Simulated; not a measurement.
## Polarisability and absorbance of two-dimensional ZnCl2 (model structure)

Aim: how much light one layer of ZnCl2 (model structure) absorbs, and at which energies. The cell was made here by substitution or stacking, whether or not such a phase is known.

Calculated with an electronic-structure code; DFT, PBE, plane-wave PAW, default files, scalar-relativistic, independent-particle optical response without local fields.

### 1. Set-up

The cell holds 3 atoms: 1 Zn and 2 Cl. Its edges and angles: a = 3.845 Å, b = 3.845 Å, c = 29.223 Å, α = 90.0°, β = 90.0°, γ = 90.0°. All Cd replaced by Zn in a single layer of CdCl2. Vacuum lies along c. The height across the vacuum is the one that the program set for its solve, not the one typed.

### 2. Relaxation

Spectra hang on bond lengths, so the cell is first brought to its minimum.

This step: DFT, PBE, plane-wave PAW, default files, scalar-relativistic, relaxation.

The input, input.yaml:

```yaml
crystal:
  lattice:
    - [3.84510414, 0.0, 0.0]
    - [0.0, 3.84510414, 0.0]
    - [0.0, 0.0, 18.87485745]
  atoms:
    - { symbol: Zn, position: [0.0, 0.0, 0.5] }
    - { symbol: Cl, position: [0.5, 0.0, 0.42817726] }
    - { symbol: Cl, position: [0.0, 0.5, 0.57182274] }
  periodic: [true, true, false]
kpoints:
  mp_grid: { grid: [7, 7, 1] }
scf:
  occupations: { method: fermi_dirac, width: 0.05 }
hamiltonian:
  xc: pbe
  pseudopotentials: { kind: paw }
output:
  forces: true
  stress: true
relax:
  f_tol: 0.02
  max_steps: 50
  cell: {}
```

Started as:

```bash
$ dft run input.yaml --threads 4 --pin off --max-ram 8192MiB --backend cpu --events-out ev --progress --plain --runs-dir out
```

Numbers of over 12 decimals in the logs are rounded to 6 here.

Output:

```text
Warning: crystal.periodic: the lattice vector that does not repeat stood 0.000° off the slab's normal, 18.875 Å along it as the deck builds it. The run solves the slab on a vector along the normal, 29.223 Å long, with every atom where it was (on the deck's vector they left 16.16 Å outside them, and the widest stretch free of ions among them is 1.36 Å). A fractional position that the run reports is one of the run's ce [...]
crystal.periodic: the lattice vector that does not repeat stood 0.000° off the slab's normal, 18.875 Å along it as the deck builds it. The run solves the slab on a vector along the normal, 29.223 Å long, with every atom where it was (on the deck's vector they left 16.16 Å outside them, and the widest stretch free of ions among them is 1.36 Å). A fractional position that the run reports is one of the run's cell, which [...]
Engine: dft, x86_64-unknown-linux-gnu
Pseudopotentials: kind: paw
Pseudopotential: Zn, paw, valence charge 12, recommended cutoff 420 eV (normal), Zn.paw
Pseudopotential: Cl, paw, valence charge 7, recommended cutoff 420 eV (normal), Cl.paw
Functional definition: PBE
  parameter kappa = 0.804
  parameter beta = 0.066725
  exchange = pbe_x(kappa = kappa, mu = beta*pi^2/3)
  correlation = pbe_c(beta = beta)
Crystal: 3 atoms, lattice volume = 432.051 Å³
Basis set: ecut = 420 eV, 8497 PW (Γ), exchange–correlation on 54×54×400 points (8 copies of the dense FFT grid, shifted against one another)
Bands: 17, of which v1, the nominal top of the filled ones, is band 13 counted from 1 (12 counted from 0)
Symmetry: 8 space group operations
Space group: P-4m2 (ITA 115), of the structure as read, at distance tolerance 7.6e-5 Å
k-points: 10 of 49
Non-local potential: Zn, projectors of the file, l = 0: 2, l = 1: 2, l = 2: 3, l = 3: 1
Non-local potential: Cl, projectors of the file, l = 0: 2, l = 1: 2, l = 2: 2
PAW form: soft (Blöchl's): semilocal exchange-correlation on the pseudo side does not see the compensation charge
PAW one-centre angular grid: Zn, 590 points (default); XC on 64 Gauss nodes
PAW one-centre angular grid: Cl, 110 points (default); XC on 64 Gauss nodes
Initial density: superposition of atomic densities (neutral atoms: chi_scale 0, normalization atom), corrected by the library's trained network
Initial wavefunctions: pseudopotential atomic-orbital guess
Functional: x = pbe(κ = 0.804, μ = 0.219515), c = pbe(β = 0.066725)
SCF iter   1: F=—  HF=-5481.436875 eV  |F-HF|=—  |Δ(HF+E_count)|=         —  Δρ=2.41e-4  dr2=3.43e-4  ethr=1.77e-3  ⟨swp⟩=10.2  Hψ=1365  notcnv=0
preconditioner: auto → Resta (q_TF=auto, 1.708 Å⁻¹)  ε∞=1.6  [insulator: Δε(μ)=3.991 eV  Ē_g=11.810 eV  σ=0.050 eV  W_gap=1.00  n_scr=34 (ndim 8)  ℏωp=9.1 eV  f_vac=0.792  D(μ)=0.00/eV (n_scr^D=0)  ε∞_Penn≈1.6  vacuum switching on, ρ_ref=1.0e-2 e/Å³]
SCF iter   2: F=—  HF=-5481.438757 eV  |F-HF|=—  |Δ(HF+E_count)|=   1.88e-3  Δρ=2.03e-4  dr2=3.11e-4  ethr=1.32e-6  ⟨swp⟩=4.1  Hψ=592  notcnv=0
SCF iter   3: F=—  HF=-5481.438917 eV  |F-HF|=—  |Δ(HF+E_count)|=   1.60e-4  Δρ=8.42e-5  dr2=2.00e-5  ethr=1.20e-6  ⟨swp⟩=2.0  Hψ=262  notcnv=0
SCF iter   4: F=—  HF=-5481.438925 eV  |F-HF|=—  |Δ(HF+E_count)|=   8.35e-6  Δρ=3.21e-5  dr2=5.82e-6  ethr=7.69e-8  ⟨swp⟩=2.1  Hψ=345  notcnv=0
SCF iter   5: F=—  HF=-5481.438929 eV  |F-HF|=—  |Δ(HF+E_count)|=   4.34e-6  Δρ=2.24e-5  dr2=2.67e-6  ethr=2.24e-8  ⟨swp⟩=2.7  Hψ=320  notcnv=0
SCF iter   6: F=—  HF=-5481.438929 eV  |F-HF|=—  |Δ(HF+E_count)|=   2.32e-7  Δρ=4.80e-6  dr2=1.55e-7  ethr=1.03e-8  ⟨swp⟩=2.0  Hψ=274  notcnv=0
SCF iter   7: F=-5481.438929 eV  HF=-5481.438929 eV  |F-HF|=1.20e-9  |Δ(HF+E_count)|=   5.68e-9  Δρ=9.54e-7  dr2=6.62e-9  ethr=3.85e-10  ⟨swp⟩=5.8  Hψ=743  notcnv=0
SCF 1 converged in 7 iterations: F = -5481.438929 eV  dr2 = 6.62e-9
  greatest PAW one-centre occupation: 0.987 electrons in one spin orbital (limit 2), on the Zn atom at site 0 (counted from 0), in its partial waves of l = 2
relax step   1: F+E_penalty+E_count = -5481.43892924 eV  Δ(F+E_penalty+E_count) = +0.000e0 eV  max|allowed force component| = 3.199e-1 eV/Å  Δτ_max = 0.0000 Å  P = -1.353 N/m  Ω = 432.051 Å³  fix = [c, alpha, beta]  reactions: c -0.000 N/m  (7 SCF iters, dr2 threshold 1.00e-7 eV, accepted)
Crystal: 3 atoms, lattice volume = 425.429 Å³
Basis set: ecut = 420 eV, 8329 PW (Γ), exchange–correlation on 54×54×400 points (8 copies of the dense FFT grid, shifted against one another)
Initial density: handed on by an earlier stage of this run
Initial wavefunctions: those handed on with the density
iter 1 solved again at ethr=3.86e-6 eV; its pass at ethr=3.10e-3 eV (dr2=1.00e-3 eV) is discarded
SCF iter   1: F=—  HF=-5481.464139 eV  |F-HF|=—  |Δ(HF+E_count)|=         —  Δρ=4.33e-4  dr2=1.03e-3  ethr=3.86e-6  ⟨swp⟩=2.4  Hψ=1278  notcnv=0
preconditioner: auto → Resta (q_TF=auto, 1.712 Å⁻¹)  ε∞=1.6  [insulator: Δε(μ)=4.104 eV  Ē_g=11.902 eV  σ=0.050 eV  W_gap=1.00  n_scr=34 (ndim 8)  ℏωp=9.2 eV  f_vac=0.793  D(μ)=0.00/eV (n_scr^D=0)  ε∞_Penn≈1.6  vacuum switching on, ρ_ref=1.0e-2 e/Å³]
SCF iter   2: F=—  HF=-5481.463899 eV  |F-HF|=—  |Δ(HF+E_count)|=   2.40e-4  Δρ=2.09e-4  dr2=8.64e-5  ethr=3.86e-6  ⟨swp⟩=2.0  Hψ=227  notcnv=0
SCF iter   3: F=—  HF=-5481.463777 eV  |F-HF|=—  |Δ(HF+E_count)|=   1.22e-4  Δρ=6.99e-5  dr2=1.12e-5  ethr=3.32e-7  ⟨swp⟩=2.0  Hψ=293  notcnv=0
SCF iter   4: F=—  HF=-5481.463782 eV  |F-HF|=—  |Δ(HF+E_count)|=   4.91e-6  Δρ=4.45e-5  dr2=4.61e-6  ethr=4.29e-8  ⟨swp⟩=2.1  Hψ=279  notcnv=0
SCF iter   5: F=-5481.463781 eV  HF=-5481.463781 eV  |F-HF|=7.67e-8  |Δ(HF+E_count)|=   1.29e-6  Δρ=7.03e-6  dr2=1.37e-7  ethr=1.15e-9  ⟨swp⟩=5.0  Hψ=947  notcnv=0
SCF 2 converged in 5 iterations: F = -5481.463781 eV  dr2 = 1.37e-7
  greatest PAW one-centre occupation: 0.986 electrons in one spin orbital (limit 2), on the Zn atom at site 0 (counted from 0), in its partial waves of l = 2
relax step   2: F+E_penalty+E_count = -5481.46378103 eV  Δ(F+E_penalty+E_count) = -2.485e-2 eV  max|allowed force component| = 1.203e-1 eV/Å  Δτ_max = 0.0207 Å  P = -0.810 N/m  Ω = 425.429 Å³  energy of the carried Pulay correction = +2.682e-4 eV  fix = [c, alpha, beta]  reactions: c -0.000 N/m  (5 SCF iters, dr2 threshold 3.00e-7 eV, accepted)
Crystal: 3 atoms, lattice volume = 413.295 Å³
Basis set: ecut = 420 eV, 8049 PW (Γ), exchange–correlation on 54×54×400 points (8 copies of the dense FFT grid, shifted against one another)
iter 1 solved again at ethr=2.48e-6 eV; its pass at ethr=3.10e-3 eV (dr2=6.45e-4 eV) is discarded
SCF iter   1: F=—  HF=-5481.476512 eV  |F-HF|=—  |Δ(HF+E_count)|=         —  Δρ=3.57e-4  dr2=6.45e-4  ethr=2.48e-6  ⟨swp⟩=3.6  Hψ=1474  notcnv=0
preconditioner: auto → Resta (q_TF=auto, 1.721 Å⁻¹)  ε∞=1.6  [insulator: Δε(μ)=4.245 eV  Ē_g=12.015 eV  σ=0.050 eV  W_gap=1.00  n_scr=28 (ndim 8)  ℏωp=9.3 eV  f_vac=0.793  D(μ)=0.00/eV (n_scr^D=0)  ε∞_Penn≈1.6  vacuum switching on, ρ_ref=1.0e-2 e/Å³]
SCF iter   2: F=—  HF=-5481.476430 eV  |F-HF|=—  |Δ(HF+E_count)|=   8.15e-5  Δρ=1.75e-4  dr2=1.05e-4  ethr=2.48e-6  ⟨swp⟩=2.0  Hψ=227  notcnv=0
SCF iter   3: F=—  HF=-5481.476328 eV  |F-HF|=—  |Δ(HF+E_count)|=   1.02e-4  Δρ=4.71e-5  dr2=8.43e-6  ethr=4.03e-7  ⟨swp⟩=2.1  Hψ=279  notcnv=0
SCF iter   4: F=—  HF=-5481.476334 eV  |F-HF|=—  |Δ(HF+E_count)|=   5.33e-6  Δρ=2.37e-5  dr2=2.18e-6  ethr=3.24e-8  ⟨swp⟩=2.9  Hψ=357  notcnv=0
SCF iter   5: F=-5481.476333 eV  HF=-5481.476333 eV  |F-HF|=1.22e-7  |Δ(HF+E_count)|=   4.05e-7  Δρ=7.94e-6  dr2=1.46e-7  ethr=1.15e-9  ⟨swp⟩=4.1  Hψ=916  notcnv=0
SCF 3 converged in 5 iterations: F = -5481.476333 eV  dr2 = 1.46e-7
relax step   3: F+E_penalty+E_count = -5481.47633318 eV  Δ(F+E_penalty+E_count) = -1.255e-2 eV  max|allowed force component| = 7.640e-2 eV/Å  Δτ_max = 0.0049 Å  P = -0.082 N/m  Ω = 413.295 Å³  energy of the carried Pulay correction = +7.705e-4 eV  fix = [c, alpha, beta]  reactions: c -0.000 N/m  (5 SCF iters, dr2 threshold 3.00e-7 eV, accepted)
[...]
relax step   4: F+E_penalty+E_count = -5481.47943240 eV  Δ(F+E_penalty+E_count) = -3.099e-3 eV  max|allowed force component| = 1.506e-2 eV/Å  Δτ_max = 0.0234 Å  P = -0.013 N/m  Ω = 406.819 Å³  energy of the carried Pulay correction = +1.045e-3 eV  fix = [c, alpha, beta]  reactions: c -0.000 N/m  (6 SCF iters, dr2 threshold 3.00e-7 eV, accepted)
Basis set: ecut = 420 eV, 7961 PW (Γ), exchange–correlation on 50×50×400 points (8 copies of the dense FFT grid, shifted against one another)
Initial wavefunctions: pseudopotential atomic-orbital guess (no wavefunctions were taken with the density)
iter 1 solved again at ethr=1.77e-6 eV; its pass at ethr=3.10e-3 eV (dr2=4.60e-4 eV) is discarded
SCF iter   1: F=—  HF=-5481.478524 eV  |F-HF|=—  |Δ(HF+E_count)|=         —  Δρ=3.23e-5  dr2=1.25e-6  ethr=1.77e-6  ⟨swp⟩=4.0  Hψ=1951  notcnv=0
eigensolver tolerance schedule: the retry pair's looser diagonalisation over-reported the residual by 366.37 of it (diagonalisation noise at 0.26 of the residual, at the tolerance the schedule requests for it); recorded, not acted on — ethr = c·dr2/N_el stays at c = 1.0e-1
preconditioner: auto → Resta (q_TF=auto, 1.725 Å⁻¹)  ε∞=1.6  [insulator: Δε(μ)=4.250 eV  Ē_g=12.001 eV  σ=0.050 eV  W_gap=1.00  n_scr=28 (ndim 8)  ℏωp=9.4 eV  f_vac=0.791  D(μ)=0.00/eV (n_scr^D=0)  ε∞_Penn≈1.6  vacuum switching on, ρ_ref=1.0e-2 e/Å³]
SCF iter   2: F=—  HF=-5481.478407 eV  |F-HF|=—  |Δ(HF+E_count)|=   1.17e-4  Δρ=4.24e-5  dr2=3.50e-6  ethr=4.81e-9  ⟨swp⟩=3.0  Hψ=412  notcnv=0
SCF iter   3: F=—  HF=-5481.478407 eV  |F-HF|=—  |Δ(HF+E_count)|=   1.82e-7  Δρ=6.42e-6  dr2=1.41e-7  ethr=4.81e-9  ⟨swp⟩=2.0  Hψ=278  notcnv=0
SCF iter   4: F=—  HF=-5481.478407 eV  |F-HF|=—  |Δ(HF+E_count)|=   1.92e-7  Δρ=1.18e-6  dr2=4.07e-9  ethr=5.44e-10  ⟨swp⟩=2.2  Hψ=293  notcnv=0
SCF iter   5: F=—  HF=-5481.478407 eV  |F-HF|=—  |Δ(HF+E_count)|=   1.51e-9  Δρ=4.54e-7  dr2=3.87e-10  ethr=1.56e-11  ⟨swp⟩=3.3  Hψ=352  notcnv=0
SCF iter   6: F=—  HF=-5481.478407 eV  |F-HF|=—  |Δ(HF+E_count)|=  6.08e-10  Δρ=1.22e-7  dr2=3.56e-11  ethr=1.49e-12  ⟨swp⟩=2.3  Hψ=299  notcnv=0
SCF iter   7: F=-5481.478407 eV  HF=-5481.478407 eV  |F-HF|=9.09e-12  |Δ(HF+E_count)|=  8.37e-11  Δρ=3.19e-8  dr2=2.17e-12  ethr=1.00e-12  ⟨swp⟩=7.7  Hψ=991  notcnv=0
SCF 5 converged in 7 iterations: F = -5481.478407 eV  dr2 = 2.17e-12
relax step   5: F+E_penalty+E_count = -5481.47840663 eV  Δ(F+E_penalty+E_count) = +1.026e-3 eV  max|allowed force component| = 1.542e-2 eV/Å  Δτ_max = 0.0000 Å  P = -0.015 N/m  Ω = 406.819 Å³  fix = [c, alpha, beta]  reactions: c -0.000 N/m  stress off target by 1.45e-2 N/m on what of the cell is left free  SCF on the basis re-selected at this cell (its energy is not comparable with the rows above)  (7 SCF iters)
basis re-selected at this cell: Δ(F+E_penalty+E_count) = +1.026e-3 eV, ΔP = -0.001 N/m vs the last step (what re-selecting the basis moved, of the pressure what is left beyond the Pulay correction that the steps carried, after the strain that the cell walked since its last selection, with what the two solves' SCF thresholds leave and, on support functions, any second-order correction that the steps lacked; it is no measure of the basis error at this ecutwfc). The dense FFT grid was sized anew with the basis: this SCF ran on 25×25×200 points, the steps before it on 27×27×200, so part of this shift can come from that change (see relax.cell in the input reference). [rest of the remark cut]
SCF converged after 7 iterations
Free energy (F): -5481.478407 eV
Harris-Foulkes:  -5481.478407 eV  (|F-HF|=9.09e-12)
Internal energy: -5481.478407 eV  (E = F + TS)
E sigma→0 (E₀):  -5481.478407 eV
Fermi energy:    -5.626171 eV
--- Per-component energies (eV) ---
  E_band       = -321.401916
  E_kinetic    = 451.453303
  E_local      = -29100.534434  (includes V_loc(G=0)·N_el)
  E_nonlocal   = 674.733235
  E_hartree    = 14171.411308
  E_xc         = -349.486633
  E_vxc        = -293.441058  (∫ρ·V_xc dr)
  E_paw        = -3149.885745  (= ΣΔE_a)
  E_vpaw       = -396.435452  (= ΣTr[D̂ρ^β])
  E_aug_tail   = -0.000185  (compensation charges beyond the density's cutoff)
  E_ewald      = 11820.830743
  E_smearing   = -0.000000  (= −TS)
  E_closure    = 0.000000  (closes the sum)
  Σ components = -5481.478407   (vs F -5481.478407, Δ=0.00e0)
--- Forces (eV/Å), atoms counted from 1 ---
  atom   1  Zn     0.00000000     0.00000000     0.00000000
  atom   2  Cl     0.00000000     0.00000000    -0.01542159
  atom   3  Cl    -0.00000000     0.00000000     0.01542159
  max |Σ_I F_I| component: 2.02e-28 eV/Å
--- 2D stress c σ (N/m, compression-positive) ---
       -0.014530       0.000000      -0.000000
        0.000000      -0.014530      -0.000000
       -0.000000      -0.000000      -0.000000
  P = ½ c Tr σ = -0.0145 N/m
--- Relaxed structure (4 steps of the walk, 4 accepted, 1 SCFs on fresh bases) ---
  F+E_penalty+E_count = -5481.47840663 eV   max|allowed force component| = 1.542e-2 eV/Å   (the final SCF, on the basis selected at the relaxed cell)
  cell:  # Å, volume = 406.8190 Å³
    - [3.731138, 0, 0]
    - [0, 3.731138, 0]
    - [0, 0, 29.222576]
  atoms:
    - { symbol: Zn, position: [0, 0, 0.322950] }
    - { symbol: Cl, position: [0.5, 0, 0.276635] }
    - { symbol: Cl, position: [0, 0.5, 0.369265] }
```

It took 5.1 s on 4 threads of Intel Xeon 6975P-C (Granite Rapids), shared host; peak memory 0.66 GiB.

With the open boundary the program solves in a cell lengthened to 29.2 Å along the normal; volumes below are of that cell.

The steps of the relaxation:

```tsv
step	energy less that of the first step (eV)	largest force component (eV/Å)	volume (Å³)
1	0.0000	0.3199	432.05
2	-0.0249	0.1203	425.43
3	-0.0374	0.0764	413.29
4	-0.0405	0.0151	406.82
5*	-0.0395	0.0154	406.82
```

Relaxation steps marked * repeat the geometry before them on a plane-wave basis chosen anew for their cell, so energy and pressure can jump there.

The run keeps the 8 symmetry operations that it works with, so distortions that break them were not tested.

```tsv
cell as run	before	after	change
a (Å)	3.845	3.731	-3.0 %
b (Å)	3.845	3.731	-3.0 %
```

The relaxed structure:

```
Zn Cl
1.0
     3.73114    0.00000    0.00000
     0.00000    3.73114    0.00000
     0.00000    0.00000   29.22258
Zn Cl
1 2
Direct
  0.00000 0.00000 0.32295
  0.50000 0.00000 0.27664
  0.00000 0.50000 0.36926
```

The relaxation ends with a largest force component of 0.015 eV/Å.

[end of part 1 of 2]

[Logs are printed without paths, hosts, clocks, repeated set-up lines and the standing remarks that a program may print on its own settings, such as how far it seeks lower states.]

[Hosts, paths, dates, database ids (printed as entryN), source tags and the programs' standing remarks are cut or masked in the printed files.]
